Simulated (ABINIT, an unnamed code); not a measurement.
## MgS (F-43m): elastic constants by linear response

Aim: elastic and dielectric response of MgS (F-43m).

Main program and level: ABINIT 10.8.3; DFT LDA, scalar-relativistic, plane waves, PseudoDojo norm-conserving pseudopotentials.

## 1. Set-up

It takes space group F-43m (No. 216, cubic). Conventional cell: a = 5.666 Å, b = 5.666 Å, c = 5.666 Å, α = 90.00°, β = 90.00°, γ = 90.00°. Mg has 4 S at 2.45 Å nearest. Nearest to S lie 4 Mg at 2.45 Å. Farther neighbours and most contacts between anions are not listed.

## 2. A probe with smearing

A first run with smearing and empty bands tells whether the crystal has a gap, which decides between fixed occupations and smearing later on.

Input file probe.abi:

```
# ground state
tolvrs 1.0d-08
prtden 1
prtwf 1

# basis, mesh and filling
ecut 51.0
ecutsm 3.0
ngkpt 6 6 6
nshiftk 1
shiftk 0.0 0.0 0.0
istwfk *1
occopt 7
tsmear 0.005
nband 14
nstep 100
diemac 9.0
prtebands 0
prtgsr 0
useylm 1

# cell and atoms
acell 3*1.0 Angstrom
rprim 
    -2.83312005 0.0 2.83312005
    0.0 2.83312005 2.83312005
    -2.83312005 2.83312005 0.0
ntypat 2
znucl 12 16
natom 2
typat 1 2
xred 
    0.0 0.0 0.0
    0.75 0.75 0.75
pp_dirpath "./pseudo"
pseudos "Mg.upf, S.upf"
```

On the command line:

```
$ OMP_NUM_THREADS=1 mpirun -n 4 abinit probe.abi > probe.log
```

Numbers of over 12 decimals in the logs are rounded to 6 here.

probe.abo, the main output file:

```text
[banners, grids, parts of the stress and lines that vanish by symmetry left out]
- input  file    -> probe.abi
- output file    -> probe.abo
- root for input  files -> probei
[...]
Symmetries : space group F-4 3 m (#216); Bravais cF (face-center cubic)
[...]
mpw =        5365          nfft =      125000          nkpt =          16
[...]
== DATASET  1 ==================================================================
[...]
cutoff_energies: {ecut:  51.0, pawecutdg:  -1.0, }
[...]
ETOT  1  -70.393819160841    -7.039E+01 9.104E-02 2.855E+02
 ETOT  2  -70.438799464587    -4.498E-02 1.731E-02 4.334E+01
 ETOT  3  -70.442688668321    -3.889E-03 2.152E-03 3.115E-01
 ETOT  4  -70.442705512435    -1.684E-05 2.136E-04 9.058E-03
 ETOT  5  -70.442706233178    -7.207E-07 7.445E-05 1.399E-03
 ETOT  6  -70.442706369147    -1.360E-07 9.729E-05 1.685E-05
 ETOT  7  -70.442706370107    -9.594E-10 6.654E-05 5.606E-07
 ETOT  8  -70.442706370180    -7.314E-11 8.649E-05 2.220E-09
 At SCF step    8       vres2   =  2.22E-09 < tolvrs=  1.00E-08 =>converged.
[...]
sigma(1 1)=  7.19963396E-05  sigma(3 2)=  0.00000000E+00
  sigma(2 2)=  7.19963396E-05  sigma(3 1)=  0.00000000E+00
  sigma(3 3)=  7.19963396E-05  sigma(2 1)=  0.00000000E+00
[...]
convergence: {deltae: -7.314E-11, res2:  2.220E-09, residm:  8.649E-05, diffor: null, }
etotal    :  -7.04427064E+01
[...]
sigma(1 1)=  7.19963396E-05  sigma(3 2)=  0.00000000E+00
  sigma(2 2)=  7.19963396E-05  sigma(3 1)=  0.00000000E+00
  sigma(3 3)=  7.19963396E-05  sigma(2 1)=  0.00000000E+00
[...]
- sigma(1 1)=  2.11820544E+00  sigma(3 2)=  0.00000000E+00
- sigma(2 2)=  2.11820544E+00  sigma(3 1)=  0.00000000E+00
- sigma(3 3)=  2.11820544E+00  sigma(2 1)=  0.00000000E+00
[...]
fcart     -0.0000000000E+00 -0.0000000000E+00 -0.0000000000E+00
           strten      7.1996339552E-05  7.1996339552E-05  7.1996339552E-05
================================================================================

[key lines of the parts left out:]
pressure_GPa:  -2.1182E+00
```

Elapsed: 11 s, on 4 MPI ranks of Arm Neoverse V1, shared host; 42 s of CPU time.

Numbers from this step:

```
volume per atom   : 22.74 Å³
pressure          : -2.118 GPa
gap on the k-mesh : 3.166 eV
```

A gap of 3.2 eV opens on this mesh, so the crystal is taken as an insulator.

## 3. Relaxation

The harmonic expansion needs vanishing forces, and a free crystal bears no stress, so cell and atoms are brought to rest. Stress is more sensitive to the basis than forces are: the last 3 Ha under the cutoff are smoothed with ecutsm.

Input file relax.abi:

```
# relaxation
ionmov 2
optcell 2
dilatmx 1.08
ntime 40
tolmxf 1.0d-05
tolvrs 1.0d-14
prtwf 0
prtden 0
chksymtnons 0

# basis, mesh and filling
ecut 51.0
ecutsm 3.0
ngkpt 8 8 8
nshiftk 1
shiftk 0.0 0.0 0.0
istwfk *1
occopt 1
nband 8
nstep 100
diemac 9.0
prtebands 0
prtgsr 0
useylm 1

# cell and atoms
acell 3*1.0 Angstrom
rprim 
    -2.83312005 0.0 2.83312005
    0.0 2.83312005 2.83312005
    -2.83312005 2.83312005 0.0
ntypat 2
znucl 12 16
natom 2
typat 1 2
xred 
    0.0 0.0 0.0
    0.75 0.75 0.75
pp_dirpath "./pseudo"
pseudos "Mg.upf, S.upf"
```

On the command line:

```
$ OMP_NUM_THREADS=1 mpirun -n 4 abinit relax.abi > relax.log
```

relax.abo, the main output file:

```text
[banners, grids, parts of the stress and lines that vanish by symmetry left out]
- input  file    -> relax.abi
- output file    -> relax.abo
- root for input  files -> relaxi
[...]
Symmetries : space group F-4 3 m (#216); Bravais cF (face-center cubic)
[...]
mpw =        6754          nfft =      157464          nkpt =          29
[...]
== DATASET  1 ==================================================================
[...]
cutoff_energies: {ecut:  51.0, pawecutdg:  -1.0, }
[...]
ETOT  1  -70.291388015092    -7.029E+01 1.358E+00 2.533E+02
 ETOT  2  -70.442068725948    -1.507E-01 3.729E-04 8.915E+00
 ETOT  3  -70.442684823334    -6.161E-04 4.974E-06 8.067E-01
 ETOT  4  -70.442726815811    -4.199E-05 3.311E-07 4.491E-02
 ETOT  5  -70.442729290704    -2.475E-06 3.128E-08 7.645E-03
[...]
At SCF step   12       vres2   =  2.85E-16 < tolvrs=  1.00E-14 =>converged.
[...]
sigma(1 1)=  7.21211058E-05  sigma(3 2)=  0.00000000E+00
  sigma(2 2)=  7.21211058E-05  sigma(3 1)=  0.00000000E+00
  sigma(3 3)=  7.21211058E-05  sigma(2 1)=  0.00000000E+00
[...]
convergence: {deltae: -7.418E-12, res2:  2.850E-16, residm:  1.454E-20, diffor: null, }
etotal    :  -7.04427298E+01
[...]
ETOT  1  -70.442537132186    -7.044E+01 2.904E-05 8.876E+00
[...]
At SCF step   11       vres2   =  3.23E-17 < tolvrs=  1.00E-14 =>converged.
[...]
sigma(1 1)=  6.03471507E-05  sigma(3 2)=  0.00000000E+00
  sigma(2 2)=  6.03471507E-05  sigma(3 1)=  0.00000000E+00
  sigma(3 3)=  6.03471507E-05  sigma(2 1)=  0.00000000E+00
[...]
convergence: {deltae:  1.137E-12, res2:  3.229E-17, residm:  1.711E-20, diffor: null, }
etotal    :  -7.04428615E+01
[...]
ETOT  1  -70.435302167237    -7.044E+01 1.054E-01 2.172E+02
[...]
At SCF step   11       vres2   =  7.28E-16 < tolvrs=  1.00E-14 =>converged.
[...]
sigma(1 1)= -3.01770902E-06  sigma(3 2)=  0.00000000E+00
  sigma(2 2)= -3.01770902E-06  sigma(3 1)=  0.00000000E+00
  sigma(3 3)= -3.01770902E-06  sigma(2 1)=  0.00000000E+00
[...]
convergence: {deltae:  3.183E-12, res2:  7.279E-16, residm:  3.272E-19, diffor: null, }
etotal    :  -7.04431472E+01
[...]
ETOT  1  -70.443130646489    -7.044E+01 7.307E-11 4.781E-01
[...]
At SCF step   10       vres2   =  1.64E-15 < tolvrs=  1.00E-14 =>converged.
[...]
sigma(1 1)=  1.13327399E-07  sigma(3 2)=  0.00000000E+00
  sigma(2 2)=  1.13327399E-07  sigma(3 1)=  0.00000000E+00
  sigma(3 3)=  1.13327399E-07  sigma(2 1)=  0.00000000E+00
[...]
convergence: {deltae: -1.577E-12, res2:  1.641E-15, residm:  1.601E-19, diffor: null, }
etotal    :  -7.04431479E+01
[...]
ETOT  1  -70.443147849952    -7.044E+01 1.317E-12 6.271E-04
[...]
ETOT  8  -70.443147872549     9.578E-12 1.317E-19 3.479E-14
 ETOT  9  -70.443147872556    -7.390E-12 6.698E-21 5.342E-16
 At SCF step    9       vres2   =  5.34E-16 < tolvrs=  1.00E-14 =>converged.
[...]
sigma(1 1)=  1.93147685E-10  sigma(3 2)=  0.00000000E+00
  sigma(2 2)=  1.93147685E-10  sigma(3 1)=  0.00000000E+00
  sigma(3 3)=  1.93147685E-10  sigma(2 1)=  0.00000000E+00
[...]
convergence: {deltae: -7.390E-12, res2:  5.342E-16, residm:  6.698E-21, diffor: null, }
etotal    :  -7.04431479E+01
[...]
At Broyd/MD step   5, gradients are converged :
[...]
sigma(1 1)=  1.93147685E-10  sigma(3 2)=  0.00000000E+00
  sigma(2 2)=  1.93147685E-10  sigma(3 1)=  0.00000000E+00
  sigma(3 3)=  1.93147685E-10  sigma(2 1)=  0.00000000E+00
[...]
- sigma(1 1)=  5.68260109E-06  sigma(3 2)=  0.00000000E+00
- sigma(2 2)=  5.68260109E-06  sigma(3 1)=  0.00000000E+00
- sigma(3 3)=  5.68260109E-06  sigma(2 1)=  0.00000000E+00
[...]
fcart     -0.0000000000E+00 -0.0000000000E+00 -0.0000000000E+00
           strten      1.9314768535E-10  1.9314768535E-10  1.9314768535E-10
================================================================================

[key lines of the parts left out:]
pressure_GPa:  -5.6826E-06
Total energy (etotal) [Ha]= -7.04431478725563E+01
```

It took 79 s on 4 MPI ranks.

The steps of the relaxation:

```tsv
step	energy less that of the first step (eV)	largest force (eV/Å)	volume (Å³)
1	0.0000	0.0000	45.48
2	-0.0036	0.0000	45.19
3	-0.0114	0.0000	43.75
4	-0.0114	0.0000	43.82
5	-0.0114	0.0000	43.82
```

```tsv
conventional cell, symmetrised	before	after	change
a (Å)	5.666	5.596	-1.2 %
b (Å)	5.666	5.596	-1.2 %
c (Å)	5.666	5.596	-1.2 %
volume (Å³/atom)	22.74	21.91	-3.7 %
```

The relaxed structure:

```xyz
2
Lattice="-2.7981 0.0000 2.7981 0.0000 2.7981 2.7981 -2.7981 2.7981 0.0000" Properties=species:S:1:pos:R:3 pbc="T T T"
Mg    0.0000    0.0000    0.0000
S    -4.1972    4.1972    4.1972
```

Numbers from this step:

```
volume per atom : 21.91 Å³
pressure        : -5.68e-6 GPa
```

The volume changes by -3.7 % in this run and stands -3.7 % from the first cell.

## 4. Ground state

The response is built on these wavefunctions, so the potential is converged far more tightly than an energy would need. The mesh is shifted off Γ, since shifted meshes converge sums over the zone faster. ecutsm smooths the kinetic energy at the cutoff, which the strain response needs since the basis changes with the cell.

Input file gs.abi:

```
# ground state
tolvrs 1.0d-16
prtden 1
prtwf 1

# basis, mesh and filling
ecut 51.0
ecutsm 3.0
ngkpt 6 6 6
nshiftk 4
shiftk 
    0.5 0.5 0.5
    0.5 0.0 0.0
    0.0 0.5 0.0
    0.0 0.0 0.5
istwfk *1
occopt 1
nband 8
nstep 100
diemac 9.0
prtebands 0
prtgsr 0
useylm 1

# cell and atoms
acell 3*1.0 Angstrom
rprim 
    -2.798123048 0.0 2.798123048
    0.0 2.798123048 2.798123048
    -2.798123048 2.798123048 0.0
ntypat 2
znucl 12 16
natom 2
typat 1 2
xred 
    0.0 0.0 0.0
    0.75 0.75 0.75
pp_dirpath "./pseudo"
pseudos "Mg.upf, S.upf"
```

On the command line:

```
$ OMP_NUM_THREADS=1 mpirun -n 4 abinit gs.abi > gs.log
```

gs.abo, the main output file:

```text
[banners, grids, parts of the stress and lines that vanish by symmetry left out]
- input  file    -> gs.abi
- output file    -> gs.abo
- root for input  files -> gsi
[...]
Symmetries : space group F-4 3 m (#216); Bravais cF (face-center cubic)
[...]
mpw =        5161          nfft =      125000          nkpt =          28
[...]
== DATASET  1 ==================================================================
[...]
cutoff_energies: {ecut:  51.0, pawecutdg:  -1.0, }
[...]
ETOT  1  -70.260980813689    -7.026E+01 1.200E+00 2.503E+02
 ETOT  2  -70.441015018892    -1.800E-01 8.684E-04 2.432E+01
 ETOT  3  -70.443122759837    -2.108E-03 1.300E-05 4.265E-01
 ETOT  4  -70.443148107832    -2.535E-05 2.517E-07 1.414E-02
 ETOT  5  -70.443149028490    -9.207E-07 2.872E-08 2.627E-03
[...]
ETOT 11  -70.443149303581    -2.260E-12 1.188E-18 7.701E-16
 ETOT 12  -70.443149303584    -2.601E-12 2.519E-21 5.514E-17
 At SCF step   12       vres2   =  5.51E-17 < tolvrs=  1.00E-16 =>converged.
[...]
sigma(1 1)=  7.15957841E-09  sigma(3 2)=  0.00000000E+00
  sigma(2 2)=  7.15957841E-09  sigma(3 1)=  0.00000000E+00
  sigma(3 3)=  7.15957841E-09  sigma(2 1)=  0.00000000E+00
[...]
convergence: {deltae: -2.601E-12, res2:  5.514E-17, residm:  2.519E-21, diffor: null, }
etotal    :  -7.04431493E+01
[...]
sigma(1 1)=  7.15957841E-09  sigma(3 2)=  0.00000000E+00
  sigma(2 2)=  7.15957841E-09  sigma(3 1)=  0.00000000E+00
  sigma(3 3)=  7.15957841E-09  sigma(2 1)=  0.00000000E+00
[...]
- sigma(1 1)=  2.10642069E-04  sigma(3 2)=  0.00000000E+00
- sigma(2 2)=  2.10642069E-04  sigma(3 1)=  0.00000000E+00
- sigma(3 3)=  2.10642069E-04  sigma(2 1)=  0.00000000E+00
[...]
fcart     -0.0000000000E+00 -0.0000000000E+00 -0.0000000000E+00
           strten      7.1595784080E-09  7.1595784076E-09  7.1595784080E-09
================================================================================

[key lines of the parts left out:]
pressure_GPa:  -2.1064E-04
```

Run time: 14 s. Hardware: 4 MPI ranks; 54 s of CPU time.

This step gave:

| Property | Result |
| --- | --- |
| pressure | -2.11e-4 GPa |

The cell stands at -2.1e-4 GPa, close enough for phonons.

## 5. Empty bands

Empty bands on the ground state's density check that the gap assumed so far is there in this cell.

Input file gap.abi:

```
# empty bands on the ground state's density
iscf -2
getden_filepath "gso_DEN"
tolwfr 1.0d-12
nbdbuf 2
prtwf 0

# basis, mesh and filling
ecut 51.0
ecutsm 3.0
ngkpt 8 8 8
nshiftk 1
shiftk 0.0 0.0 0.0
istwfk *1
occopt 1
nband 12
nstep 100
diemac 9.0
prtebands 0
prtgsr 0
useylm 1

# cell and atoms
acell 3*1.0 Angstrom
rprim 
    -2.798123048 0.0 2.798123048
    0.0 2.798123048 2.798123048
    -2.798123048 2.798123048 0.0
ntypat 2
znucl 12 16
natom 2
typat 1 2
xred 
    0.0 0.0 0.0
    0.75 0.75 0.75
pp_dirpath "./pseudo"
pseudos "Mg.upf, S.upf"
```

On the command line:

```
$ OMP_NUM_THREADS=1 mpirun -n 4 abinit gap.abi > gap.log
```

gap.abo, the main output file:

```text
[banners, grids, parts of the stress and lines that vanish by symmetry left out]
- input  file    -> gap.abi
- output file    -> gap.abo
- root for input  files -> gapi
[...]
Symmetries : space group F-4 3 m (#216); Bravais cF (face-center cubic)
[...]
mpw =        5168          nfft =      125000          nkpt =          29
[...]
== DATASET  1 ==================================================================
[...]
cutoff_energies: {ecut:  51.0, pawecutdg:  -1.0, }
[...]
-outvars: echo values of variables after computation
            acell      1.8897261259E+00  1.8897261259E+00  1.8897261259E+00 Bohr
================================================================================
```

Elapsed: 11 s, on 4 MPI ranks; 44 s of CPU time.

This step gave:

```
gap on the k-mesh : 3.352 eV
```

In this cell the gap on the mesh is 3.4 eV, direct, so fixed occupations hold.

(Continued in part 2 of 3.)

[Host names and launcher messages were left out of these logs when they were recorded.]

[Logs are printed without paths, hosts, clocks, repeated set-up lines and the standing remarks that a program may print on its own settings, such as how far it seeks lower states.]

[Hosts, paths, dates, database ids (printed as entryN), source tags and the programs' standing remarks are cut or masked in the printed files.]
